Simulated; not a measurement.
## Te2Mo: convergence and level of theory in optics

Aim: to see which settings the spectrum of Te2Mo depends on, and what each costs.

Main program and level: unnamed code; DFT, PBE, plane-wave PAW, default files, scalar-relativistic, independent-particle optical response without local fields.

**What experiment says.**

“Optical Constants of Several Multilayer Transition Metal Dichalcogenides Measured by Spectroscopic Ellipsometry in the 300–1700 nm Range: High Index, Anisotropy, and Hyperbolicity” (2022, pmc:9306003) reports for MoTe2, 2H, by spectroscopic ellipsometry (exfoliated thick multilayer flakes on Si): refractive index (in-plane n at 1550 nm) about 4.84.

Most raw output is cut from this account.

## (1) The structure

The structure is hexagonal, space group P6_3/mmc (No. 194). Conventional cell: a = 3.518 Å, b = 3.518 Å, c = 13.974 Å, α = 90.00°, β = 90.00°, γ = 120.00°. Te has 3 Mo at 2.72 Å nearest. Nearest to Mo lie 6 Te at 2.72 Å. Farther neighbours and most contacts between anions are not listed.

Coordinates:

```cif
data_structure
_symmetry_space_group_name_H-M 'P 1'
_symmetry_Int_Tables_number 1
_cell_length_a 3.5182
_cell_length_b 3.5182
_cell_length_c 13.9736
_cell_angle_alpha 90.000
_cell_angle_beta 90.000
_cell_angle_gamma 120.000
_cell_volume 149.79
loop_
_atom_site_label
_atom_site_type_symbol
_atom_site_fract_x
_atom_site_fract_y
_atom_site_fract_z
_atom_site_occupancy
Te1 Te 0.66667 0.33333 0.37900 1
Te2 Te 0.33333 0.66667 0.87900 1
Te3 Te 0.66667 0.33333 0.12100 1
Te4 Te 0.33333 0.66667 0.62100 1
Mo5 Mo 0.66667 0.33333 0.75000 1
Mo6 Mo 0.33333 0.66667 0.25000 1
```

## (2) Spectrum

With the density converged, the vertical transitions are summed over the zone.

File input.yaml:

```yaml
crystal:
  lattice:
    - [3.5182, 0.0, 0.0]
    - [-1.7591, 3.0468505756, 0.0]
    - [0.0, 0.0, 13.9736]
  atoms:
    - { symbol: Te, position: [0.6666666667, 0.3333333333, 0.379] }
    - { symbol: Te, position: [0.3333333333, 0.6666666667, 0.879] }
    - { symbol: Te, position: [0.6666666667, 0.3333333333, 0.121] }
    - { symbol: Te, position: [0.3333333333, 0.6666666667, 0.621] }
    - { symbol: Mo, position: [0.6666666667, 0.3333333333, 0.75] }
    - { symbol: Mo, position: [0.3333333333, 0.6666666667, 0.25] }
kpoints:
  mp_grid: { grid: [7, 7, 2] }
scf:
  occupations: { method: fixed }
hamiltonian:
  xc: pbe
  pseudopotentials: { kind: paw }
output:
  optics:
    e_range: [0, 20]
    de: 0.05
    sigma: 0.1
    nscf_kmesh: { grid: [9, 9, 2] }
    bands: { spectra_wanted_up_to: 20 }
```

On the command line:

```
$ dft run input.yaml --threads 4 --pin off --max-ram 8192MiB --backend cpu --events-out ev --progress --plain --runs-dir out
```

The job ended after 3.3 min (4 threads of Arm Neoverse V1, shared host; peak memory 2 GiB; 13 min of CPU time).

This step gave:

```
electronic dielectric constant ε∞, mean over x, y and z (by symmetry where fewer were run)                                                          : 18.73
absorption onset, first axis (α over 10⁴ cm⁻¹, or the direct gap if that lies higher)                                                               : 1.041 eV
main peak of Im epsilon, first axis                                                                                                                 : 2.563 eV
photocurrent from vertical transitions in a film 500 nm thick on a perfect mirror (two passes), AM1.5G, no front reflection, all carriers collected : 45.81 mA/cm²
least direct gap on the mesh                                                                                                                        : 1.041 eV
bands summed                                                                                                                                        : 125
spectra valid up to                                                                                                                                 : 28.20 eV
program's estimate of the k-sum error in Im epsilon                                                                                                 : 0.07 %
electrons in the f-sum                                                                                                                              : 66.54
```

The Im ε has structure finer than the step of the table below, so its rows give means over 0.5 eV, whole bins alone (the curve runs from 0 to 19.1 eV). Peaks (eV: height): E ∥ x or y 1.75: 24.3, 2.55: 25.6, 3.30: 22.6, 8.50: 7.27; E ∥ z 2.05: 12.4, 3.95: 28.3, 4.65: 18.8, 6.30: 12.0.

Im ε against photon energy; means over each step:

```
photon energy (eV)  E ∥ x or y   E ∥ z
               0.5           0       0
               1.0        2.24  0.0705
               1.5        17.4    2.93
               2.0        18.7    10.6
               2.5        22.3    7.88
               3.0        20.7    9.99
               3.5        21.2    14.6
               4.0        16.0    24.3
               4.5        15.0    16.3
               5.0        11.4    11.8
               5.5        6.17    6.60
               6.0        3.56    9.57
               6.5        2.95    10.3
               7.0        3.02    8.68
               7.5        3.93    8.19
               8.0        6.49    6.01
               8.5        6.97    6.67
               9.0        5.64    6.07
               9.5        4.44    4.50
              10.0        3.03    2.57
              10.5        2.45    1.89
              11.0        2.33    1.97
              11.5        2.07    1.94
              12.0        2.01    2.60
              12.5        1.74    1.69
              13.0        1.44    1.39
              13.5        1.18   0.948
              14.0        1.06   0.747
              14.5       0.969   0.764
              15.0       0.826   0.619
              15.5       0.650   0.464
              16.0       0.564   0.491
              16.5       0.487   0.465
              17.0       0.434   0.436
              17.5       0.407   0.390
              18.0       0.360   0.308
              18.5       0.293   0.300
```

## (3) Norm-conserving files

Norm-conserving potentials need a higher cutoff and treat the core region otherwise than PAW, so they check the potentials.

This step: DFT, PBE, plane waves, norm-conserving files, scalar-relativistic, independent-particle optical response without local fields.

Edit input.yaml of step 2 so:

```diff
@@ -18,3 +18,3 @@
   xc: pbe
-  pseudopotentials: { kind: paw }
+  pseudopotentials: { kind: nc }
 output:
```

Run time: 5.8 min. Hardware: 4 threads; peak memory 2.6 GiB.

Read-outs, printed or worked out from the files:

```
electronic dielectric constant ε∞, mean over x, y and z (by symmetry where fewer were run)                                                          : 18.75
main peak of Im epsilon, first axis                                                                                                                 : 2.565 eV
photocurrent from vertical transitions in a film 500 nm thick on a perfect mirror (two passes), AM1.5G, no front reflection, all carriers collected : 45.82 mA/cm²
bands summed                                                                                                                                        : 127
spectra valid up to                                                                                                                                 : 28.70 eV
electrons in the f-sum                                                                                                                              : 67.17
```

The Im ε, E ∥ x or y has structure finer than the step of the table below, so its rows give means over 0.5 eV, whole bins alone (the curve runs from 0 to 19.1 eV). Peaks (eV: height): base run 1.75: 24.3, 2.55: 25.6, 3.30: 22.6, 8.50: 7.27; norm-conserving files 1.75: 24.3, 2.55: 25.5, 3.30: 22.7, 8.50: 7.28.

The runs together, line E ∥ x or y. The Im ε, E ∥ x or y by photon energy; means over each step:

```
photon energy (eV)  base run  norm-conserving files
               0.5         0                      0
               1.0      2.24                   2.25
               1.5      17.4                   17.4
               2.0      18.7                   18.7
               2.5      22.3                   22.3
               3.0      20.7                   20.7
               3.5      21.2                   21.2
               4.0      16.0                   16.0
               4.5      15.0                   15.0
               5.0      11.4                   11.4
               5.5      6.17                   6.19
               6.0      3.56                   3.57
               6.5      2.95                   2.96
               7.0      3.02                   3.04
               7.5      3.93                   3.95
               8.0      6.49                   6.50
               8.5      6.97                   6.98
               9.0      5.64                   5.65
               9.5      4.44                   4.45
              10.0      3.03                   3.03
              10.5      2.45                   2.45
              11.0      2.33                   2.33
              11.5      2.07                   2.07
              12.0      2.01                   2.02
              12.5      1.74                   1.74
              13.0      1.44                   1.44
              13.5      1.18                   1.18
              14.0      1.06                   1.06
              14.5     0.969                  0.969
              15.0     0.826                  0.826
              15.5     0.650                  0.651
              16.0     0.564                  0.564
              16.5     0.487                  0.487
              17.0     0.434                  0.435
              17.5     0.407                  0.407
              18.0     0.360                  0.361
              18.5     0.293                  0.293
```

ε∞ hardly moves (18.73 to 18.75), the least direct gap stays at 1.04 eV, the onset stays at 1.04 eV and the main peak hardly moves (2.563 to 2.565 eV), at 1.7 times the base run's time.

## (4) Summary of results

```yaml
electronic_dielectric_constant_eps_infinity_mean_over_x_y_and_z_by_symmetry_where_fewer_were_run_independent_particles: 18.7
absorption_onset_first_axis_alpha_over_1e4_cm_minus1_or_the_direct_gap_if_that_lies_higher: 1.04 eV
main_peak_of_im_epsilon_first_axis: 2.56 eV
photocurrent_from_vertical_transitions_in_a_film_500_nm_thick_on_a_perfect_mirror_two_passes_am1p5g_no_front_reflection_all_carriers_collected: 45.8 mA/cm²
```

In words: ε∞ changes by under 1 % in “norm-conserving files”. Absorption passes 10⁴ cm⁻¹ from the direct gap on, 1.04 eV, in the infrared, so it absorbs across the visible. Excitons and phonon-assisted transitions are missing, and so are local fields; PBE gaps are as a rule too small, which pulls the onset down and ε∞ up. In the base run ε includes the program's bounded estimate of what the bands above those summed add. Spin-orbit coupling is left out although heavy atoms are present. Besides steps told in other documents, this task had 1 step that ran out of time; those not told in a step above aren't shown.

Comparison with the measured values:

| quantity | measured | PBE, no local fields | PBE norm-conserving, no local fields |
| --- | --- | --- | --- |
| refractive index (at 1550 nm) | 4.84 | 4.94 (+2.0 %) | 4.94 (+2.1 %) |

Measured values from pmc:9306003 (2022).

**Verdict.** The refractive index is off by +2.0 % at PBE, no local fields: good agreement. No cell relaxation is part of this session.

[Logs are printed without paths, hosts, clocks, repeated set-up lines and the standing remarks that a program may print on its own settings, such as how far it seeks lower states.]

[Hosts, paths, dates, database ids (printed as entryN), source tags and the programs' standing remarks are cut or masked in the printed files.]
